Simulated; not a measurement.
# Hf_Al (+1) in a 54-atom cell of AlN (F-43m), part 2 of 2

How does the lattice of AlN (F-43m) respond to Hf_Al at charge +1, and which states lie at the filling edge? The model is a cell of 54 host atoms with 1 Al taken out and 1 Hf put in.

Plane-wave PAW DFT, r2SCAN; relaxation and single points of a defect supercell at fixed charge in a uniform background.

So far: Starting point; Relaxation, r2SCAN.

## (3) Single point on the relaxed structure

Level of this step: plane-wave PAW DFT, r2SCAN; single point of a charged defect supercell on the structure relaxed with r2SCAN; PAW set soft_1.

Defect states can disperse in a cell of this size, so the energy is taken again at a 2×2×2 shifted mesh, on the relaxed structure. This run also reports how far each state near the gap is spread.

The sampling is now a 2×2×2 shifted mesh.

The input, qp1.point/input.yaml:

```yaml
crystal:
  checkpoint: "../qp1.relax.run"
  host: checkpoint
total_charge: 1
basis:
  ecutwfc: 500
  xc_grid: 2
hamiltonian:
  xc: r2scan
  pseudopotentials: { kind: paw, paw: { folder: soft_1 } }
kpoints:
  mp_grid: { grid: [2, 2, 2], shift: [0.5, 0.5, 0.5] }
scf:
  occupations: { method: fermi_dirac, width: 0.01 }
  max_iter: 60
output:
  forces: true
  eigenvalues: true
  charged_corrections:
    epsilon: 4.64
    static_epsilon: 8.51
    defect_position: [0.333333, 0.666667, 0.666667]
  eigenstates: { localisation: true }
  populations: true
  band_densities: [{ bands: [v1, v1] }, { bands: [c1, c1] }]
  write_density: true
  write_potential: true
  volumetric_format: npy
checkpoint:
  read: "../qp1.relax.run"
  write: "../qp1.point.run"
  compress: false
  write_wavefunctions: false
  write_every: 100000
```

Command:

```
$ dft run input.yaml --threads 4 --pin off --max-ram 7536MiB --backend cpu --events-out ev --progress --plain --runs-dir out
```

Numbers of over 12 decimals in the logs are rounded to 6 here.

The program printed:

```text
[...]
crystal.checkpoint: the structure is that of <dir>, a `relax` run, at its step 6: its result, under r2scan at a charge of 1 e; 54 atoms read, 0 with a starting moment; crystal.structure_sha256 for this input is
[...]
Crystal: 54 atoms, lattice volume = 563.102 Å³
Basis set: ecut = 500 eV, 14331 PW (Γ), exchange–correlation on 144×144×144 points (8 copies of the dense FFT grid, shifted against one another)
Bands: 173, of which v1, the nominal top of the filled ones, is band 119 counted from 1 (118 counted from 0)
Symmetry: 1 space group operations
[...]
k-points: 4 of 8 (time reversal used)
[...]
Stability of the state it starts from, as read at its close in the unpolarized treatment: not read negative (Ritz values of 1 − χ₀K, real part plus size of imaginary part, from 1.0 to 1.6, by its mixing steps under no symmetry)
[...]
SCF iter   7: F=-40270.169776 eV  HF=-40270.169776 eV  |F-HF|=1.66e-8  |Δ(HF+E_count)|=   1.24e-7  Δρ=4.52e-6  dr2=7.49e-8  dr2_τ=9.72e-9  ethr=4.20e-11  ⟨swp⟩=11.2  Hψ=4993  notcnv=0
SCF 1 converged in 7 iterations: F = -40270.169776 eV  dr2 = 7.49e-8
[...]
SCF converged after 7 iterations
Free energy (F): -40270.169776 eV
[...]
Internal energy: -40270.169776 eV  (E = F + TS)
E sigma→0 (E₀):  -40270.169776 eV
Fermi energy:    9.251542 eV
[...]
--- Forces (eV/Å), atoms counted from 1 ---
  atom   1  Al     0.03706516     0.04377307     0.04666210
  atom   2  N     -0.04265865    -0.04494851    -0.04492311
  [... 15 atoms left out ...]
  atom  18  N     -0.08378365    -0.06505144    -0.06535419
  [... 2 atoms left out ...]
  atom  21  Al     0.00494114     0.02992788     0.04666396
  [... 1 atom left out ...]
  atom  23  Al     0.04016992     0.02555512     0.04816036
  [... 6 atoms left out ...]
  atom  30  N     -0.06419744    -0.08194071    -0.06378182
  atom  31  Al     0.04385582     0.04745260     0.02939203
  [... 2 atoms left out ...]
  atom  34  N     -0.06681806    -0.06638516    -0.08241988
  atom  35  Hf     0.15469058     0.14433690     0.14548085
  atom  36  N     -0.06027549    -0.05588179    -0.05736316
  [... 14 atoms left out ...]
  atom  51  Al     0.02870659     0.01101387     0.04084266
  [... 1 atom left out ...]
  atom  53  Al     0.02169714     0.04261871     0.04447356
  [... 1 atom left out ...]
  max |Σ_I F_I| component: 1.18e-2 eV/Å
--- Charged-cell corrections in eV (Makov–Payne, q = +1.000 e, ε = 4.640 of the electrons, 8.510 with the ions) ---
[...]
E_corr1          = +0.542727  (monopole, q²α_M/2εL)
  F Makov-Payne    = n/a  (the rows are of the electrons' constant alone; dft place-levels tells what screens the charge)
[...]
--- Band table (eV) ---
[...]
[... further k-points left out ...]
--- Löwdin populations: 54 sites ---
  site symbol       q [e]
     0     Al      1.8790
     1      N      6.0389
  [... 15 atoms left out ...]
    17      N      5.9221
  [... 2 atoms left out ...]
    20     Al      1.8858
  [... 1 atom left out ...]
    22     Al      1.8851
  [... 6 atoms left out ...]
    29      N      5.9221
    30     Al      1.8852
  [... 2 atoms left out ...]
    33      N      5.9220
    34     Hf     24.7756
    35      N      5.9236
  [... 14 atoms left out ...]
    50     Al      1.8858
  [... 1 atom left out ...]
    52     Al      1.8852
  [... 1 atom left out ...]
  spilling = 0.007110 (of n_electrons = 238.000000)
--- Band densities, each state counted as filled ---
  window                                       electrons  max residual (eV)  cut levels
  bands: [v1, v1]                               2.000000            4.8e-10           1
  bands: [c1, c1]                               2.000000             2.9e-4           0
```

It took 49 s on 4 threads of Intel Xeon Platinum 8259CL at 2.50GHz (Skylake/Cascade Lake), shared host; peak memory 2.7 GiB; 2.8 min of CPU time.

The column dr2 measures how far the density is from self-consistency, as an energy; F and HF (Harris–Foulkes) agree once it is small.

Under r2SCAN at a 2×2×2 shifted mesh the largest force component on this structure is 0.15 eV/Å, so it isn't at rest in these settings.

States next to the filling edge at the first k-point, on the run's own zero (eigenstates.tsv). The participation number counts the atoms that a state is spread over, of 54; bands count from 0.

| spin | band | energy (eV) | occupation | participation | largest share on | share |
| --- | --- | --- | --- | --- | --- | --- |
| both | 113 | 6.826 | 2.00 | 26.6 | N42 | 0.08 |
| both | 114 | 6.835 | 2.00 | 29.1 | N48 | 0.05 |
| both | 115 | 6.933 | 2.00 | 33.2 | N54 | 0.05 |
| both | 116 | 6.934 | 2.00 | 33.2 | N32 | 0.05 |
| both | 117 | 7.149 | 2.00 | 27.5 | N2 | 0.06 |
| both | 118 | 7.150 | 2.00 | 27.5 | N40 | 0.06 |
| both | 119 | 11.995 | 0.00 | 24.4 | Hf35 | 0.15 |
| both | 120 | 12.065 | 0.00 | 23.0 | Hf35 | 0.16 |
| both | 121 | 12.065 | 0.00 | 23.0 | Hf35 | 0.16 |
| both | 122 | 12.481 | 0.00 | 52.3 | Hf35 | 0.03 |
| both | 123 | 12.644 | 0.00 | 8.2 | Hf35 | 0.32 |

Under r2SCAN at the first k-point of a 2×2×2 shifted mesh, the highest filled state is spread over 27 of 54 atoms, and the lowest empty one, 4.85 eV above it, is spread over 24 of 54 atoms.

Löwdin populations of the atoms near the centre, and their excess over far atoms of the same element, which can also hold differences between inequivalent host sites (the log counts sites from 0):

| atom | distance from the centre (Å) | electrons | excess |
| --- | --- | --- | --- |
| Hf35 | 0.01 | 24.776 | - |
| N36 | 2.00 | 5.924 | -0.120 |
| N34 | 2.01 | 5.922 | -0.121 |
| N18 | 2.01 | 5.922 | -0.121 |
| N30 | 2.02 | 5.922 | -0.121 |
| Al53 | 3.13 | 1.885 | 0.008 |
| Al23 | 3.13 | 1.885 | 0.008 |
| Al31 | 3.13 | 1.885 | 0.008 |

Smooth density of the highest filled band in the ac plane at fractional y = 0.667, through the centre, with atoms of Al and Hf within 0.45 Å of it.

Ten steps, logarithmic in the rise over the least value, from '_' (0.01 × 1e-2 Å⁻³) to '@' (2.60 × 1e-2 Å⁻³), each cell a mean:
```
____..::------::______..::------..........::----::__
----::........____..............::======::........::
==++==--..______..------::____..--++**##++--..__..--
++****++--..__....--==++==::____::++##%%%%**--....--
==**##**++::..::::::==++++==::..::==**%%@@##++--::::
::==++**++--::====::::==++++--....::==##%%%%**==::..
....::--====--==++--..::====--::____..--++**++==::__
______..::----::======--::::::..______..::====--::__
....______......::==++==::....____..__....::::::..__
======::________::::----::______::======::..____..::
++##**++--..____::----::..____..--++****++--..__..--
**%%%%%%**--..__..--==++==::..__::++##%%%%**==::..--
++##@@@@%%**--____::==****++::..::==**@@@@%%**==::::
::++%%@@@@##++::____--**##**==::..::==##@@@@##++--..
..::++##%%##**--____..==****++--..__..==##%%##**--..
____::==****++::____..--==++++--..____::==++**++--__
......::------..____....::----::..____..::------::..
====--::......__..::::::::....__::--==--::........::
++****++--..__..::======--::..__::++****++--..__..--
**%%%%##++--....--==******==::..::++##%%##++--::..--
++##@@@@%%++--..::==**%%%%##==::::==**%%@@%%**--::::
--++%%@@@@##==::..::++%%@@%%**==..::==##@@@@##++::..
__::++##%%##++::____::**%%%%##++......==**%%##**--__
____::==++**++--____..--++****++..____..--++**++--__
```
Columns run along a (9.3 Å), rows up along c (9.3 Å). Atoms in or near the plane, at fractional coordinates: Al at (0.00, 0.01), Al at (0.00, 0.33), Al at (0.99, 0.67), Al at (0.33, 0.01), Al at (0.33, 0.33), Hf at (0.33, 0.67), Al at (0.67, 0.00), Al at (0.67, 0.33), Al at (0.67, 0.67).

Smooth density of the lowest empty band in the ac plane at fractional y = 0.667, through the centre, with atoms of Al and Hf within 0.45 Å of it.

Ten steps, logarithmic in the rise over the least value, from '_' (0.000 Å⁻³) to '@' (0.065 Å⁻³), each cell a mean:
```
__::++++******++--__::--========--____::------==--::
::::==****####**++--::============::..::--==========
==::--++**######**==::--==========--::..----====++++
++==::==**######**++----==++++====--::..::--====++++
++==----==**####**++----==========--::::::::--==++++
==------::++##**####==--------==----::::--::::::====
::::--====++%%%%%%@@%%==------::........::::......::
__::++****####%%%%@@@@##++++++==::____..::::::::..__
__--**####%%%%##**%%****##******++::__::------==--::
::::++####%%%%%%##%%%%##########**==..::============
--..--++##%%%%%%%%##****########**++--..--==========
--::::--++##%%%%##**==--++**####**++--..::--========
------::--++######++--::--==++****++--..::----------
::::::--::--++****==--------==++++==::..::::::::::::
__....::--::::----::::====--::::--::....::::::......
____::::------..____--==++++==--..____::--------::__
____::----====--..__::==++++++==--..__::--======--::
::..::--========--..::====++++====::..::--========--
--..::--========--::..::==========--::..::==========
--::::----======--::..::::--======--::....::--======
--::::::----====--::::::::::--==----::::::::::--====
::::..::::::------::::--::::::----::::::::::..::----
......::::::..........::::::............::::........
__::--========::____..::------::______..::----::..__
```
Columns run along a (9.3 Å), rows up along c (9.3 Å). Atoms in or near the plane, at fractional coordinates: Al at (0.00, 0.01), Al at (0.00, 0.33), Al at (0.99, 0.67), Al at (0.33, 0.01), Al at (0.33, 0.33), Hf at (0.33, 0.67), Al at (0.67, 0.00), Al at (0.67, 0.33), Al at (0.67, 0.67).

Electrostatic potential energy in the ac plane at fractional y = 0.667, through the centre, with atoms of Al and Hf within 0.45 Å of it. With pseudopotentials it is smooth inside the atoms' cores, unlike the true potential.

Ten even steps from '_' (-13 eV) to '@' (18 eV), each cell a mean:
```
%%++::++####++::++%%==::**##**----##%%----**##**--==
::::::==**##**++::::::::++####**--::--::--**####++--
++====****####****++==++**######**++====++**######**
##******##************++**##########**++**##########
**++--++**++==--==**++--==****++++****==--******++**
==++====++==______::++==--++++::::--====::==++--::::
==--++****--________..==****==::==++--==++++++----**
@@==--****==__________::++**++::**@@##--++##**----@@
%%++::++****::__________==****==--##%%----**##++::++
--::::++****++::________--**##**==::--::--**##**++--
======**####**++==::..::==**####**++====++**######**
##**++**######******++++****########**++**##########
**++----******++******==++****++++****==--******++++
--++--::++++--::--==++----**++::::--++==::==**==::::
==--++++**++::--++--==++++**==::====--==++++**----++
@@==--**##**::++@@%%--==**##++::**@@##--++##**==--%%
%%**::==####==--##@@==::**##**==--##%%----**##**--==
----::==**##**==::--::::++####**------::::**####++--
++====**######**++==--==**######**++----==**######**
##**++**##########**++**############**++**##########
**++----****++++++**++--++##**++++****==--****++++++
--++--::++++::::::==++::--++++::::--++==::==++--::::
==--++++**++::==**==--++++**==::++++--==++++++----##
@@==--**##**--++@@@@--==**##++::##@@##::++##**==--@@
```
Columns run along a (9.3 Å; values clipped at the 3rd and 97th percentile), rows up along c (9.3 Å). Atoms in or near the plane, at fractional coordinates: Al at (0.00, 0.01), Al at (0.00, 0.33), Al at (0.99, 0.67), Al at (0.33, 0.01), Al at (0.33, 0.33), Hf at (0.33, 0.67), Al at (0.67, 0.00), Al at (0.67, 0.33), Al at (0.67, 0.67).

From the caveats of place-levels on the r2SCAN run of this state at a 2×2×2 shifted mesh, each cut to its opening words:

- charge +1: it parts from the run at its places by a charge that spreads by about 2.1 Å along one vector (1.3 Å or more is wide), by its potential at epsilon 4.64, taken [...]

## (4) What came out

```json
{
 "charge": "+1",
 "total moment": "none, the run has no spin polarisation",
 "energy gained in the first finished relaxation of this state as set up": "2.37 eV, from the randomly displaced start",
 "largest displacement from the ideal sites": "0.12 Å",
 "neighbours of Hf35": "N 2.01, N 2.01, N 2.01, N 2.02, Al 3.13, Al 3.13, Al 3.13, Al 3.14, Al 3.14, Al 3.14, Al 3.14, Al 3.14, Al 3.14, Al 3.15 Å",
 "move of Hf35 off its site": "0.02 Å",
 "highest filled state at the first k-point": "spread over 27 of 54 atoms",
 "lowest empty state at the first k-point": "4.85 eV above it, spread over 24 of 54 atoms"
}
```

In words: At charge +1 the cell relaxes by 2.37 eV from its start (a figure that depends in part on that start) in its first finished relaxation; after the last one (r2SCAN) atoms stand up to 0.12 Å from the ideal sites; at the first k-point the highest filled state is spread over 27 of 54 atoms and the lowest empty one lies 4.85 eV above it. place-levels (r2SCAN) holds charge +1 at 0 μB, and puts (+1/0) at 3.85 eV above the valence top, with a gap of 3.92 eV. The energy fell by 2.367 eV from the randomly displaced start; against the sites as typed, N30 ends farthest off, by 0.12 Å, once the mean shift is taken out. Against a neutral run at the same places, place-levels reads the difference in charge as wide (2.07 Å where it is widest against the cell, wide from 1.31 Å); the carrier so read can be that of either run. Limits: r2SCAN makes the gap too small and tends to spread out bound carriers; spin–orbit coupling, which can matter with heavy atoms, is left out; force components of up to 0.15 eV/Å remain in a run at the final settings.

[Logs are printed without paths, hosts, clocks, repeated set-up lines and the standing remarks that a program may print on its own settings, such as how far it seeks lower states.]

[Hosts, paths, dates, database ids (printed as entryN), source tags and the programs' standing remarks are cut or masked in the printed files.]

[A defect's name tells the site on which it was built; relaxed atoms can leave that site.]

[For some hosts the program warned that the k-mesh of the response run may be too coarse for force constants and the static dielectric constant; such warnings are not shown here.]
